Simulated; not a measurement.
# Magnetic state of LiVO2 from several starts, part 2 of 2

Aim: find out whether LiVO2 carries moments, and which collinear order costs least.

Plane-wave spin-polarised DFT; first run at PBEsol with U = 3.2 eV on V d; each input names its own settings.

So far, largest site moment (μB): step 2 (start 1: ferro +) 1.50; step 3 (run 2 (antiferro q=(0,0,1/2) +−)) 1.43; step 4 (run 3 (antiferro q=(1/2,1/2,1/2) +−)) 1.50.

## 5. Order 4, typed as antiferro q=(0,1/2,1/2) +−

Level of this step: PBEsol with U = 3.2 eV on V d; plane-wave spin-polarised DFT, collinear, PAW, self-consistent single point; PAW set soft_1.

The density is converged from the given moments; the state reached depends on that start.

The shells start from the occupation matrices of the lowest run so far, in the hope that the orders share one orbital state.

This order needs a doubled cell of 8 atoms.

This run holds the same structure in another cell (a 10.380 → 5.190 Å, b 9.984 → 10.380 Å, α 16.3 → 15.9°, β 15.9 → 27.8°, γ 15.9 → 31.7°).

The input, input.yaml:

```yaml
crystal:
  lattice:
    - [1.41865, 0.8190579594, 4.9244666667]
    - [-2.8373, 1.6381159188, 9.8489333334]
    - [-1.41865, -0.8190579594, 9.8489333334]
  atoms:
    - { symbol: Li, position: [0.0, 0.0, 0.0] }
    - { symbol: Li, position: [0.0, 0.5, 0.0] }
    - { symbol: V, position: [0.5, 0.0, 0.5], spin: 2.0 }
    - { symbol: V, position: [0.5, 0.5, 0.5], spin: -2.0 }
    - { symbol: O, position: [0.2418, 0.0, 0.2418] }
    - { symbol: O, position: [0.2418, 0.5, 0.2418] }
    - { symbol: O, position: [0.7582, 0.0, 0.7582] }
    - { symbol: O, position: [0.7582, 0.5, 0.7582] }
magnetization:
  spin_polarized: true
kpoints:
  mp_grid: { grid: [12, 6, 12] }
hamiltonian:
  xc: pbesol
  hubbard:
    occupation_matrices:
      a1_more:
        matrix:
          - [0.1982, 0.0, 0.1011, 0.1413, 0.0]
          - [0.0, 0.5668, 0.0, 0.0, 0.3496]
          - [0.1011, 0.0, 0.5333, 0.323, 0.0]
          - [0.1413, 0.0, 0.323, 0.6418, 0.0]
          - [0.0, 0.3496, 0.0, 0.0, 0.6704]
      a1_less:
        matrix:
          - [0.1201, 0.0, 0.0085, -0.0031, 0.0]
          - [0.0, 0.1959, 0.0, 0.0, -0.0602]
          - [0.0085, 0.0, 0.1764, -0.0608, 0.0]
          - [-0.0031, 0.0, -0.0608, 0.1363, 0.0]
          - [0.0, -0.0602, 0.0, 0.0, 0.1353]
    sites:
      - { site: 2, l: d, u_eff: 3.2, starting_ns: [{ spin: up, occupation_matrix: a1_more }, { spin: down, occupation_matrix: a1_less }] }
      - { site: 3, l: d, u_eff: 3.2, starting_ns: [{ spin: up, occupation_matrix: a1_less }, { spin: down, occupation_matrix: a1_more }] }
    projectors: ortho-atomic
  pseudopotentials: { kind: paw, paw: { folder: soft_1 }, xc_functional: pbe }
scf:
  occupations: { method: fermi_dirac, width: 0.05 }
  lower_state_search: "off"
checkpoint:
  write: ground.run
  compress: false
  write_wavefunctions: false
  write_every: 100000
```

The run is started by

```
dft run input.yaml --threads 4 --pin off --max-ram 8192MiB --backend cpu --events-out ev --progress --plain --runs-dir out
```

Numbers of over 12 decimals in the logs are rounded to 6 here.

Output:

```text
[...]
Crystal: 8 atoms, lattice volume = 68.664 Å³
Basis set: ecut = 420 eV, 1347 PW (Γ), FFT grids on a1, a2−a3, −2a1+a3
Bands: 38, of which v1, the nominal top of the filled ones, is band 28 counted from 1 (27 counted from 0)
Symmetry: 2 space group operations
k-points: 436 of 864
[...]
Starting moments: Σ|m| = 4 μB on 2 of 8 sites
[...]
Free energy (F): -8423.381884 eV
[...]
Internal energy: -8423.381884 eV  (E = F + TS)
E sigma→0 (E₀):  -8423.381884 eV
Entropy (-TS):   -0.000000 eV (-0.000 meV/atom)
Fermi energy:    11.685829 eV
[...]
--- Specified on-site occupations, and those of the state reported ---
  electrons in the specified blocks: 6.7490 specified, 6.7490 found
[...]
Occupation matrices written to <dir>
[key lines of the parts left out:]
SCF converged after 22 iterations
Magnetization: 0.0000 μB (28.0000 up, 28.0000 down)
```

The job ended after 40 s (4 threads of Arm Neoverse V1, shared host; peak memory 1.7 GiB; 2.6 min of CPU time).

The run ends antiferromagnetic, with moments up to 1.43 μB, 16.1 meV an atom below the first run in free energy.

## 6. Start 5: antiferro q=(0,0,1/2) +−

The same order again, its shells started from the orbital state of the lowest run.

The input, input.yaml:

```yaml
crystal:
  lattice:
    - [1.41865, 0.8190579594, 4.9244666667]
    - [-1.41865, 0.8190579594, 4.9244666667]
    - [0.0, -3.2762318376, 9.8489333334]
  atoms:
    - { symbol: Li, position: [0.0, 0.0, 0.0] }
    - { symbol: Li, position: [0.0, 0.0, 0.5] }
    - { symbol: V, position: [0.5, 0.5, 0.25], spin: 2.0 }
    - { symbol: V, position: [0.5, 0.5, 0.75], spin: -2.0 }
    - { symbol: O, position: [0.2418, 0.2418, 0.1209] }
    - { symbol: O, position: [0.2418, 0.2418, 0.6209] }
    - { symbol: O, position: [0.7582, 0.7582, 0.3791] }
    - { symbol: O, position: [0.7582, 0.7582, 0.8791] }
magnetization:
  spin_polarized: true
kpoints:
  mp_grid: { grid: [12, 12, 6] }
hamiltonian:
  xc: pbesol
  hubbard:
    occupation_matrices:
      a1_more:
        matrix:
          - [0.1984, -0.0875, -0.0505, -0.0706, -0.1223]
          - [-0.0875, 0.5416, -0.0145, -0.0115, 0.3297]
          - [-0.0505, -0.0145, 0.5584, 0.343, -0.0115]
          - [-0.0706, -0.0115, 0.343, 0.6633, -0.0124]
          - [-0.1223, 0.3297, -0.0115, -0.0124, 0.6489]
      a1_less:
        matrix:
          - [0.12, -0.0074, -0.0043, 0.0016, 0.0027]
          - [-0.0074, 0.1813, -0.0085, -0.0002, -0.0606]
          - [-0.0043, -0.0085, 0.191, -0.0604, -0.0002]
          - [0.0016, -0.0002, -0.0604, 0.1355, 0.0005]
          - [0.0027, -0.0606, -0.0002, 0.0005, 0.1361]
    sites:
      - { site: 2, l: d, u_eff: 3.2, starting_ns: [{ spin: up, occupation_matrix: a1_more }, { spin: down, occupation_matrix: a1_less }] }
      - { site: 3, l: d, u_eff: 3.2, starting_ns: [{ spin: up, occupation_matrix: a1_less }, { spin: down, occupation_matrix: a1_more }] }
    projectors: ortho-atomic
  pseudopotentials: { kind: paw, paw: { folder: soft_1 }, xc_functional: pbe }
scf:
  occupations: { method: fermi_dirac, width: 0.05 }
  lower_state_search: "off"
checkpoint:
  write: ground.run
  compress: false
  write_wavefunctions: false
  write_every: 100000
```

Output:

```text
[...]
Crystal: 8 atoms, lattice volume = 68.664 Å³
Basis set: ecut = 420 eV, 1341 PW (Γ), FFT grids on a1−a2, a2, −a1−a2+a3
Bands: 38, of which v1, the nominal top of the filled ones, is band 28 counted from 1 (27 counted from 0)
Symmetry: 2 space group operations
k-points: 436 of 864
[...]
Starting moments: Σ|m| = 4 μB on 2 of 8 sites
[...]
Free energy (F): -8423.381708 eV
[...]
Internal energy: -8423.381708 eV  (E = F + TS)
E sigma→0 (E₀):  -8423.381708 eV
Entropy (-TS):   -0.000000 eV (-0.000 meV/atom)
Fermi energy:    11.689359 eV
[...]
--- Specified on-site occupations, and those of the state reported ---
  electrons in the specified blocks: 6.7490 specified, 6.7490 found
[...]
Occupation matrices written to <dir>
[key lines of the parts left out:]
SCF converged after 22 iterations
Magnetization: 0.0000 μB (28.0000 up, 28.0000 down)
```

Run time: 39 s. Hardware: 4 threads; peak memory 1.7 GiB.

The run ends antiferromagnetic, with moments up to 1.43 μB, 16.1 meV an atom below the first run in free energy.

It ends on the same state as the earlier run of this order.

## 7. Start 6: antiferro q=(1/2,1/2,1/2) +−

An open shell under U can end in several orbital states, so this order is run again from the occupation matrices of the lowest run so far.

input.yaml, the sections that differ from step 6:

```yaml
crystal:
  lattice:
    - [2.8373, 1.6381159188, 9.8489333334]
    - [0.0, 1.6381159188, 9.8489333334]
    - [1.41865, -0.8190579594, 9.8489333334]
  atoms:
    - { symbol: Li, position: [0.0, 0.0, 0.0] }
    - { symbol: Li, position: [0.5, 0.0, 0.0] }
    - { symbol: V, position: [0.75, 0.5, 0.5], spin: 2.0 }
    - { symbol: V, position: [0.25, 0.5, 0.5], spin: -2.0 }
    - { symbol: O, position: [0.8791, 0.2418, 0.2418] }
    - { symbol: O, position: [0.3791, 0.2418, 0.2418] }
    - { symbol: O, position: [0.6209, 0.7582, 0.7582] }
    - { symbol: O, position: [0.1209, 0.7582, 0.7582] }
kpoints:
  mp_grid: { grid: [6, 12, 12] }
# magnetization, hamiltonian, scf, checkpoint: as in step 6
```

Output:

```text
[...]
Crystal: 8 atoms, lattice volume = 68.664 Å³
Basis set: ecut = 420 eV, 1353 PW (Γ), FFT grids on a1−a3, a2−a3, a3
Bands: 38, of which v1, the nominal top of the filled ones, is band 28 counted from 1 (27 counted from 0)
Symmetry: 2 space group operations
k-points: 436 of 864
[...]
Starting moments: Σ|m| = 4 μB on 2 of 8 sites
[...]
Free energy (F): -8423.255316 eV
[...]
Internal energy: -8423.255316 eV  (E = F + TS)
E sigma→0 (E₀):  -8423.255316 eV
Entropy (-TS):   -0.000000 eV (-0.000 meV/atom)
Fermi energy:    11.939271 eV
[...]
--- Specified on-site occupations, and those of the state reported ---
  electrons in the specified blocks: 6.7490 specified, 6.7502 found
[...]
Occupation matrices written to <dir>
[key lines of the parts left out:]
SCF converged after 16 iterations
Magnetization: 0.0000 μB (28.0000 up, 28.0000 down)
```

Wall time 33 s (4 threads); peak memory 1.8 GiB.

The run ends antiferromagnetic, with moments up to 1.50 μB, 0.284 meV an atom below the first run in free energy.

It ends on the same state as the earlier run of this order.

## 8. Run 7 (ferro +)

The same order again, its shells started from the orbital state of the lowest run.

The input, input.yaml:

```yaml
crystal:
  lattice:
    - [1.41865, 0.8190579594, 4.9244666667]
    - [-1.41865, 0.8190579594, 4.9244666667]
    - [0.0, -1.6381159188, 4.9244666667]
  atoms:
    - { symbol: Li, position: [0.0, 0.0, 0.0] }
    - { symbol: V, position: [0.5, 0.5, 0.5], spin: 2.0 }
    - { symbol: O, position: [0.2418, 0.2418, 0.2418] }
    - { symbol: O, position: [0.7582, 0.7582, 0.7582] }
magnetization:
  spin_polarized: true
kpoints:
  mp_grid: { grid: [12, 12, 12] }
hamiltonian:
  xc: pbesol
  hubbard:
    occupation_matrices:
      a1_more:
        matrix:
          - [0.1984, -0.0875, -0.0505, -0.0706, -0.1223]
          - [-0.0875, 0.5416, -0.0145, -0.0115, 0.3297]
          - [-0.0505, -0.0145, 0.5584, 0.343, -0.0115]
          - [-0.0706, -0.0115, 0.343, 0.6633, -0.0124]
          - [-0.1223, 0.3297, -0.0115, -0.0124, 0.6489]
      a1_less:
        matrix:
          - [0.12, -0.0074, -0.0043, 0.0016, 0.0027]
          - [-0.0074, 0.1813, -0.0085, -0.0002, -0.0606]
          - [-0.0043, -0.0085, 0.191, -0.0604, -0.0002]
          - [0.0016, -0.0002, -0.0604, 0.1355, 0.0005]
          - [0.0027, -0.0606, -0.0002, 0.0005, 0.1361]
    sites:
      - { site: 1, l: d, u_eff: 3.2, starting_ns: [{ spin: up, occupation_matrix: a1_more }, { spin: down, occupation_matrix: a1_less }] }
    projectors: ortho-atomic
  pseudopotentials: { kind: paw, paw: { folder: soft_1 }, xc_functional: pbe }
scf:
  occupations: { method: fermi_dirac, width: 0.05 }
  lower_state_search: "off"
checkpoint:
  write: ground.run
  compress: false
  write_wavefunctions: false
  write_every: 100000
```

Output:

```text
[...]
Crystal: 4 atoms, lattice volume = 34.332 Å³
Basis set: ecut = 420 eV, 671 PW (Γ), FFT grids on a1−a3, a2−a3, a3
Bands: 19, of which v1, the nominal top of the filled ones, is band 14 counted from 1 (13 counted from 0)
Symmetry: 2 space group operations
k-points: 868 of 1728
[...]
Starting moments: Σ|m| = 2 μB on 1 of 4 sites
[...]
Free energy (F): -4211.626520 eV
[...]
Internal energy: -4211.626520 eV  (E = F + TS)
E sigma→0 (E₀):  -4211.626520 eV
Entropy (-TS):   -0.000000 eV (-0.000 meV/atom)
Fermi energy:    11.937129 eV
[...]
--- Specified on-site occupations, and those of the state reported ---
  electrons in the specified blocks: 3.3745 specified, 3.3748 found
[...]
Occupation matrices written to <dir>
[key lines of the parts left out:]
SCF converged after 19 iterations
Magnetization: 2.0000 μB (15.0000 up, 13.0000 down)
```

The job ended after 32 s (4 threads; peak memory 1.2 GiB).

The run ends ferromagnetic, with moments up to 1.50 μB.

It ends on the same state as the earlier run of this order.

## 9. Energies of the orders

Lowest of the starts tried; no proof of the ground state. Ranking, by row:

```tsv
typed order	final state	order kept	energy over the lowest (meV an atom)	energy (meV a magnetic atom)	largest moment (μB)	net moment (μB a cell)	atoms
antiferro q=(0,1/2,1/2) +-	antiferromagnetic	yes	0	0	1.43	0	8
antiferro q=(0,0,1/2) +-	antiferromagnetic	yes	0.022	0.088	1.43	0	8
antiferro q=(1/2,1/2,1/2) +-	antiferromagnetic	yes	15.82	63.28	1.497	0	8
ferro +	ferromagnetic	yes	16.11	64.42	1.498	2	4
```

## 10. Outcome

```yaml
lowest_state_found: antiferromagnetic (typed antiferro q=(0,1/2,1/2) +−)
largest_site_moment_in_that_state: 1.43 μB
net_moment_a_cell_in_that_state: 0 μB
next_state: antiferromagnetic, 0.0880 meV a magnetic atom higher
```

What this shows: Of the runs that finished, the antiferromagnetic state from the start «antiferro q=(0,1/2,1/2) +−» lies lowest, with moments up to 1.43 μB, 0.088 meV a magnetic atom below the next, another antiferromagnetic state. The two lowest states lie so close that the mesh, the functional or spin–orbit coupling could swap them. The moments on V change by no more than 5 % between the orders, so they keep their size.

Caveats: Only 4 distinct end states were reached, which is no proof of the ground state: further patterns and wavevectors are not in the ranking. The cell is a database entry; whether it is the phase that this substance takes at low temperature was not checked, so the results belong to this structure alone. The program's own search for lower states was off in the run that this rests on.

[Logs and program files are shortened in this print: banners, set-up blocks, solver, clock and traceback lines can be left out without a mark of their own.]

[Logs are printed without paths, hosts, clocks, repeated set-up lines and the standing remarks that a program may print on its own settings, such as how far it seeks lower states.]

[Hosts, paths, dates, database ids (printed as entryN), source tags and the programs' standing remarks are cut or masked in the printed files.]

[Where a cell is said to come from a database of computed structures, the database is the Materials Project.]
